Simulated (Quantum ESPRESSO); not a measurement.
```
! title: Monolayer P, strain +4 %: surface electronic structure
! method: DFT, PBEsol, plane waves, ultrasoft GBRV pseudopotentials, scalar-relativistic
! program: Quantum ESPRESSO 7.5
! settings of one run: cutoff 544.2 eV, 6×8×1 k-mesh, fd occupations, smearing width 0.02 eV, gbrv-pbesol-1.5, 18 bands, photon energies (21.2, 60, 150, 1486.7, 8047.8) eV, gaussian fwhm 0.2 eV, lorentzian fwhm at zero 0.2 eV, sample temperature 77 K, light linear, analyser angle 54.7 deg from the beam (unpolarised) or the polarisation (linear), emission gaussian fwhm 0.8 eV, emission angle 30 deg from the normal, DOS method Gaussian
! notes: The affinity uses the Kohn–Sham gap, which is too small, so the true affinity is lower and the true ionisation potential usually higher.
! ionisation potential: 5.05 eV
! electron affinity (Kohn–Sham): 4.13 eV
CELL_PARAMETERS angstrom
4.55447 0.00000 0.00000
0.00000 3.44906 0.00000
0.00000 0.00000 17.13077
ATOMIC_POSITIONS crystal
P 0.41064 0.00000 0.56078
P 0.08936 0.50000 0.56078
P 0.91064 0.50000 0.43922
P 0.58936 0.00000 0.43922
```

Wall times in the study that this comes from, which may hold more runs than are used here (P, 4 atoms, cutoff 544.2 eV), on shared hosts:

| program | run | level | k-mesh | hardware | wall time |
| --- | --- | --- | --- | --- | --- |
| Quantum ESPRESSO's pw.x | relaxation of atoms | PBEsol+D3(BJ) | 6×6×1 | 4 MPI ranks of Intel Xeon at 2.70GHz | 1.9 min |
| Quantum ESPRESSO's pw.x | SCF | PBEsol | 6×8×1 | 4 MPI ranks of Intel Xeon at 2.70GHz | 26 s |
| Quantum ESPRESSO's pp.x and average.x | post-processing | PBEsol | 6×8×1 | 1 thread of Intel Xeon at 2.70GHz | 3.5 s |
| Quantum ESPRESSO's projwfc.x | projections | PBEsol | 6×8×1 | 4 MPI ranks of Intel Xeon at 2.70GHz | 1.8 s |
| Quantum ESPRESSO's pw.x | bands at fixed density | PBEsol | – | 4 MPI ranks of Intel Xeon at 2.70GHz | 63 s |

Each time is that of one step. Some steps read the files of earlier runs, which need not all be listed here.

[Logs are printed without paths, hosts, clocks, repeated set-up lines and the standing remarks that a program may print on its own settings, such as how far it seeks lower states.]

[Hosts, paths, dates, database ids (printed as entryN), source tags and the programs' standing remarks are cut or masked in the printed files.]

[Maps of the electrostatic potential energy from the unnamed code leave out the sawtooth potential of an applied field or a dipole correction, so their vacuum need not be flat; work functions include it.]
